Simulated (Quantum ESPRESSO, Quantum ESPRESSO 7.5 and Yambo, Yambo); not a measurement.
# How the form of the self-energy moves the gap of BiOBr (P4/nmm)

Aim: compare treatments of exchange, screening and correlation for the gap of BiOBr (P4/nmm).

Main program and level: Quantum ESPRESSO 7.5 and Yambo 5.3.0; PBEsol and many-body steps on it, plane waves.

The database entry behind the starting cell differs from later determinations by our own check (0.1 to 0.3 % short, probably kX units), so it need not match the best structure at ambient conditions.

## 1. Starting point

The structure is tetragonal, space group P4/nmm (No. 129). The conventional cell has a = 3.916 Å, b = 3.916 Å, c = 8.077 Å, α = 90.00°, β = 90.00°, γ = 90.00°. Bi has 4 O at 2.32 Å and 4 Br at 3.18 Å nearest. Br has 4 Bi at 3.18 Å nearest. Nearest to O lie 4 Bi at 2.32 Å. Farther neighbours and most contacts between anions are not listed.

The cell and positions come from the Crystallography Open Database and are kept as given unless a step says otherwise. Spin-orbit coupling is left out unless a step names it.

## 2. Empty states on the mesh, 4×4×2 mesh, 562 bands

This step: Quantum ESPRESSO 7.5; DFT, PBEsol, plane waves, norm-conserving pseudopotentials.

The sums over transitions need many empty states on a uniform mesh; this step solves for them.

The input, pw.in:

```
&control
  calculation = 'nscf'
  prefix = 'x'
  outdir = 'o'
  pseudo_dir = 'pseudo'
/
&system
  ibrav = 0
  nat = 6
  ntyp = 3
  ecutwfc = 72.0
  nbnd = 562
  force_symmorphic = .true.
/
&electrons
  conv_thr = 1e-9
  electron_maxstep = 80
  diago_full_acc = .true.
  diago_thr_init = 5e-6
/
ATOMIC_SPECIES
  Bi 208.98 Bi.upf
  Br 79.904 Br.upf
  O 15.999 O.upf
CELL_PARAMETERS angstrom
  3.9160000000 0.0000000000 0.0000000000
  0.0000000000 3.9160000000 0.0000000000
  0.0000000000 0.0000000000 8.0770000000
ATOMIC_POSITIONS crystal
  Bi 0.0000000000 0.5000000000 0.1540000000
  Bi 0.5000000000 0.0000000000 0.8460000000
  Br 0.0000000000 0.5000000000 0.6530000000
  Br 0.5000000000 0.0000000000 0.3470000000
  O 0.0000000000 0.0000000000 0.0000000000
  O 0.5000000000 0.5000000000 0.0000000000
K_POINTS automatic
  4 4 2 0 0 0
```

Launch:

```console
$ OMP_NUM_THREADS=1 mpirun -n 16 pw.x -nk 4 -in pw.in > pw.out
```

The log of the run:

```text
Program PWSCF v.7.5 starts

     This program is part of the open-source Quantum ESPRESSO suite
     for quantum simulation of materials; please cite
         "P. Giannozzi et al., J. Phys.:Condens. Matter 21 395502 (2009);
         "P. Giannozzi et al., J. Phys.:Condens. Matter 29 465901 (2017);
         "P. Giannozzi et al., J. Chem. Phys. 152 154105 (2020);
     in publications or presentations arising from this work. More details at

     Atomic positions and unit cell read from directory:
     o/x.save/

     Message from routine setup:
[...]
-142.9453-142.9452 -80.9840 -80.9838 -80.9718 -80.9718 -80.9717 -80.9717
[...]
27.3910  27.4555  28.1560  29.3508  29.4627  30.1822  31.3126  31.4957
     [... 59 further rows ...]
   150.0038 150.0154 150.4456 150.4705 150.5938 150.6985 151.0787 151.1916
   151.2312 151.2612

          k = 0.0000 0.2500-0.2424 (  8622 PWs)   bands (ev):

     [... further k-points ...]

     highest occupied, lowest unoccupied level (ev):     9.5492   11.7617

     XML data file, pseudopotentials, collected wavefunctions

=------------------------------------------------------------------------------=
   JOB DONE.
=------------------------------------------------------------------------------=
```

Wall time 2.3 min (16 MPI ranks of Arm Neoverse V2, shared host); peak memory 3.2 GiB; 36 min of CPU time.

This step gave:

```yaml
gap: 2.212 eV
k_of_the_valence_top: 0, -0.5, -0.5
k_of_the_conduction_bottom: 0, 0, -0.5
least_direct_gap: 2.277 eV
k_points_computed: 12
lowest_point_of_the_top_converged_band_above_the_valence_top: 138.8129 eV
```

On this mesh the gap is 2.212 eV.

The density comes from a self-consistent run that is not shown.

## 3. Conversion and set-up

This step: Yambo 5.3.0; conversion and set-up on PBEsol, plane waves, norm-conserving pseudopotentials.

The states are converted to the many-body program's format and the q mesh is built.

Launch:

```console
$ (cd o/x.save; p2y > p2y.log; mv SAVE ../..); yambo > setup.log
```

The log of the run:

```text
 Yambo, version 5.3.0

 [02] CORE Variables Setup
 =========================

  [02.01] Unit cells
  ==================

  Cell kind             :  Unknown
  Atoms in the cell     :  Bi  Br  O
  number of Bi atoms    :  2
  number of Br atoms    :  2
  number of O  atoms    :  2

  List of atomic masses
  Mass of Bi    :  208.9800
  Mass of Br    :  79.90400
  Mass of O     :  15.99900

  List of atomic coordinates    : [cc]
  Bi1       :  0.000000  3.700084  2.350551  order 1
  Bi2       :   3.70008   0.00000  12.91277  order 2
[...]
K/Q-points units:
 rlu = crystal or reduced units; cc = cartesian coordinates; iku = interal k-units

 Q [ 1]         [rlu]:  0.000000  0.000000  0.000000
 Q [ 2]         [rlu]:  0.000000  0.000000 -0.500000
 Q [ 3]         [rlu]:  0.000000  0.250000  0.000000
[...]
Q [ 8]         [rlu]:  0.250000  0.250000 -0.500000
 Q [ 9]         [rlu]:  0.250000 -0.500000  0.000000
 Q [10]         [rlu]:  0.250000 -0.500000 -0.500000
 Q [11]         [rlu]: -0.500000 -0.500000  0.000000
 Q [12]         [rlu]: -0.500000 -0.500000 -0.500000

  [03.01] X indexes
  =================

   [03.01.01] Sigma indexes
   ========================

 [06] Game Over & Game summary
```

## 4. G0W0, Godby-Needs plasmon pole

Now the one-shot GW correction: screening in the RPA, then the self-energy of the levels asked for.

This step: G0W0 on PBEsol, plane waves, norm-conserving pseudopotentials.

The input, gw2.in:

```
HF_and_locXC
gw0
dyson
ppa
em1d
rim_cut
RandQpts= 1000000
RandGvec= 1 RL
EXXRLvcs= 72 Ry
VXCRLvcs= 288 Ry
Chimod= "HARTREE"
% BndsRnXp
 1 | 256 |
%
NGsBlkXp= 11.5 Ry
% LongDrXp
 1 | 1 | 1 |
%
% GbndRnge
 1 | 256 |
%
DysSolver= "n"
ExtendOut
PPAPntXp= 27.21138 eV
% QPkrange
 6 | 6 | 45 | 48 |
 2 | 2 | 45 | 48 |
 1 | 1 | 45 | 48 |
%
```

Launch:

```console
$ OMP_NUM_THREADS=1 mpirun -n 16 yambo -F gw2.in -J gw2 -C gw2 > gw2.log
```

The log of the run:

```text
 Yambo, version 5.3.0

 [02] CORE Variables Setup
 =========================

  [... cell, symmetries and grids as in the set-up ...]

  [02.05] Energies & Occupations
  ==============================

  [X] === General ===
  [X] Electronic Temperature                        :  0.000000  0.000000 [eV K]
  [X] Bosonic    Temperature                        :  0.000000  0.000000 [eV K]
  [X] Finite Temperature mode                       : no
  [X] El. density                                   :  0.74277E+24 [cm-3]
  [X] Fermi Level                                   :  9.549158 [eV]

  [X] === Gaps and Widths ===
  [X] Conduction Band Min                           :  2.212491 [eV]
  [X] Valence Band Max                              :  0.000000 [eV]
  [X] Filled Bands                                  :   46
  [X] Empty Bands                                   :    47   562
  [X] Direct Gap                                    :  2.276783 [eV]
  [X] Direct Gap localized at k                     :  2
  [X] Indirect Gap                                  :  2.212491 [eV]
  [X] Indirect Gap between kpts                     :   6   2
  [X] Last valence band width                       :  0.932722 [eV]
  [X] 1st conduction band width                     :  2.180240 [eV]

 [03] Transferred momenta grid and indexing
 ==========================================

 IBZ Q-points                                      :  12
 BZ  Q-points                                      :   32

 K/Q-points units:
 rlu = crystal or reduced units; cc = cartesian coordinates; iku = interal k-units

 Q [ 1]         [rlu]:  0.000000  0.000000  0.000000
 Q [ 2]         [rlu]:  0.000000  0.000000 -0.500000
 Q [ 3]         [rlu]:  0.000000  0.250000  0.000000
 Q [ 4]         [rlu]:  0.000000  0.250000 -0.500000
 Q [ 5]         [rlu]:  0.000000 -0.500000  0.000000
 Q [ 6]         [rlu]:  0.000000 -0.500000 -0.500000
 Q [ 7]         [rlu]:  0.250000  0.250000  0.000000
 Q [ 8]         [rlu]:  0.250000  0.250000 -0.500000
 Q [ 9]         [rlu]:  0.250000 -0.500000  0.000000
 Q [10]         [rlu]:  0.250000 -0.500000 -0.500000
 Q [11]         [rlu]: -0.500000 -0.500000  0.000000
 Q [12]         [rlu]: -0.500000 -0.500000 -0.500000

 [04] Coloumb potential Random Integration (RIM)
 ===============================================

  [04.01] RIM initialization
  ==========================

  * Diagonal components only detected *

  8 x (sBL volume)        :  0.074190 [a.u.]
  sBZ random points       :  1000000
  Points outside the sBZ  :   7992674
  RL volume               :  0.296761 [a.u.]
  Integrated volume       :  0.297034 [a.u.]

  [04.02] RIM integrals
  =====================

  Gamma point sphere radius             :  0.076220 [a.u.]
  Points outside the sphere             :   799854
  [Int_sBZ(q=0) 1/q^2]*(Vol_sBZ)^(-1/3) =:  7.677820
                                 should be <:  7.795600

  Summary of Coulomb integrals for non-metallic bands |Q|[au] RIM/Bare

  Q [1] 0.100000E-4 0.984892 * Q [2] 0.205826 1.039738
  Q [3] 0.212265 1.055944 * Q [4] 0.295670 1.048372
  Q [7] 0.300188 1.052397 * Q [8] 0.363974 1.035934
  Q [5] 0.424530 1.021008 * Q [6] 0.471795 1.018539
  Q [9] 0.474639 1.018885 * Q [10] 0.517346 1.016385
  Q [11] 0.600376 1.012713 * Q [12] 0.634678 1.011433

 [05] Dipoles
 ============

  [05.01] Setup: observables and procedures
  =========================================

  [WARNING] [x,Vnl] slows the Dipoles computation. To neglect it rename the ns.kb_pp file

 [06] Dynamic Dielectric Matrix (PPA)
 ====================================

 [SLK-Inversion]  Pools        :   4
 [SLK-Inversion]  BLACS grid   :  2  2

 [WR./gw2//ndb.pp]---------------------------------------------------------------
  Brillouin Zone Q/K grids (IBZ/BZ)                :   12   32   12   32
  RL vectors                                       :  10689 [WF]
  Coulomb cutoff potential                         : none
  Electronic Temperature                           :  0.000000 [K]
  Bosonic    Temperature                           :  0.000000 [K]
  PPA    diel. fun.  energies                      : Perdew, Burke & Ernzerhof SOL(X)+Perdew, Burke & Ernzerhof SOL(C)
  wavefunctions                                    : Perdew, Burke & Ernzerhof SOL(X)+Perdew, Burke & Ernzerhof SOL(C)
  Global Gauge                                     : length
  X matrix size                                    :   593
  X band range                                     :    1  256
  X e/h energy range                               : -1.000000 -1.000000 [eV]
  X Time ordering                                  : R
  X Hxc Kernel                                     : HARTREE
  X Drude frequency                                :  0.000000  0.000000
  X poles                                          :  100.0000 [o/o]
  RL vectors in the sum                            :  10689
  [r,Vnl] included                                 : yes
  Field direction                                  :  0.577350E-5  0.577350E-5  0.577350E-5
  BZ energy Double Grid                            : no
  BZ energy DbGd points                            : 0
  BZ Q point size factor                           : -1.000000
  X Optical Averaged directions                    : none

 [07] Local Exchange-Correlation + Non-Local Fock
 ================================================

 [VXC] Plane waves :   68823
 [EXS] Plane waves :   8537

 QP @ state[ 1 ] K range:  1  2
 QP @ state[ 1 ] b range:   45   48
 QP @ state[ 2 ] K range:   6   6
 QP @ state[ 2 ] b range:   45   48

 [xc] Functional : Perdew, Burke & Ernzerhof SOL(X)+Perdew, Burke & Ernzerhof SOL(C)
 [xc] LIBXC used to calculate xc functional
  PP Number of Atomic Species                      :  3
  NLCC RL compoments                               :   68823
  PP Number of Atomic Species                      :  3
  NLCC RL compoments                               :   68823

 [xc] E_xc :  -65.23795 [Ha]
      E_xc :  -130.4759 [Ry]

  Local XC kind (lXC) : Perdew, Burke & Ernzerhof SOL(X)+Perdew, Burke & Ernzerhof SOL(C)
  Non-Local XC kind (nlXC) : Hartree-Fock

  Corrections @ K [1] :  [eV]
 <45|nlXC|45> = -19.41793 -0.11679E-16 <45|lXC|45> = -14.96021  0.37763E-15
 <46|nlXC|46> = -18.25927  0.55338E-18 <46|lXC|46> = -14.41026 -0.37763E-15
 <47|nlXC|47> = -9.089256 -0.69527E-17 <47|lXC|47> = -12.99814  0.18882E-15
 <48|nlXC|48> = -9.764398 -0.77652E-18 <48|lXC|48> = -13.30756  0.000000

  Corrections @ K [2] :  [eV]
 <45|nlXC|45> = -19.83720 -0.60266E-17 <45|lXC|45> = -15.22907 -0.70806E-16
 <46|nlXC|46> = -19.49279 -0.18140E-17 <46|lXC|46> = -15.25310  0.000000
[...]
Corrections @ K [6] :  [eV]
[...]
<46|nlXC|46> = -20.42129  0.78138E-17 <46|lXC|46> = -16.53696 -0.23602E-16
 <47|nlXC|47> = -9.823125 -0.12270E-17 <47|lXC|47> = -13.74190  0.94408E-16
 <48|nlXC|48> = -9.823131 -0.19023E-18 <48|lXC|48> = -13.74190  0.70806E-16

 [08] Dyson equation: Newton solver
 ==================================

  [08.01] G0W0 (W PPA)
  ====================

  [  GW  ] Bands range     :    1  256
  [GW/PPA] G damping       :  0.100000 [eV]

  QP @ state[ 1 ] K range:  1  2
  QP @ state[ 1 ] b range:   45   48
  QP @ state[ 2 ] K range:   6   6
  QP @ state[ 2 ] b range:   45   48

   Sc/G bands                                       :    1  256
   Sc/G damping                                     :  0.100000 ev
   Sc bands terminator                              : no
   Sx RL components                                 :   8537

   QP @ state[ 1 ] K range                          :  1  2
   QP @ state[ 1 ] b range                          :   45   48
   QP @ state[ 2 ] K range                          :   6   6
   QP @ state[ 2 ] b range                          :   45   48
   GF energies kind                                 : Perdew, Burke & Ernzerhof SOL(X)+Perdew, Burke & Ernzerhof SOL(C)
   GF WF`s kind                                     : Perdew, Burke & Ernzerhof SOL(X)+Perdew, Burke & Ernzerhof SOL(C)
   Xs energies kind                                 : Perdew, Burke & Ernzerhof SOL(X)+Perdew, Burke & Ernzerhof SOL(C)
   Xs WF`s kind                                     : Perdew, Burke & Ernzerhof SOL(X)+Perdew, Burke & Ernzerhof SOL(C)

 [11] Game Over & Game summary
```

This step gave:

```yaml
g0w0_gap_on_the_points_computed: 3.649 eV
starting_gap_on_the_mesh: 2.212 eV
k_of_the_valence_top: 0, -0.5, -0.5
k_of_the_conduction_bottom: 0, 0, -0.5
least_direct_g0w0_gap_on_the_computed_points: 4.226 eV
z_at_the_valence_top: 0.7969
z_at_the_conduction_bottom: 0.8283
```

The gap on the mesh goes from 2.21 eV to 3.65 eV, a correction of +1.44 eV.

[end of part 1 of 2]

[Paths, hosts, dates, memory and timing lines, banners, echoed tables and standing remarks are left out of the program output.]

[Logs are printed without paths, hosts, clocks, repeated set-up lines and the standing remarks that a program may print on its own settings, such as how far it seeks lower states.]

[Runs of the session that timed out or met a known fault of the program may be left out.]

[Hosts, paths, dates, database ids (printed as entryN), source tags and the programs' standing remarks are cut or masked in the printed files.]
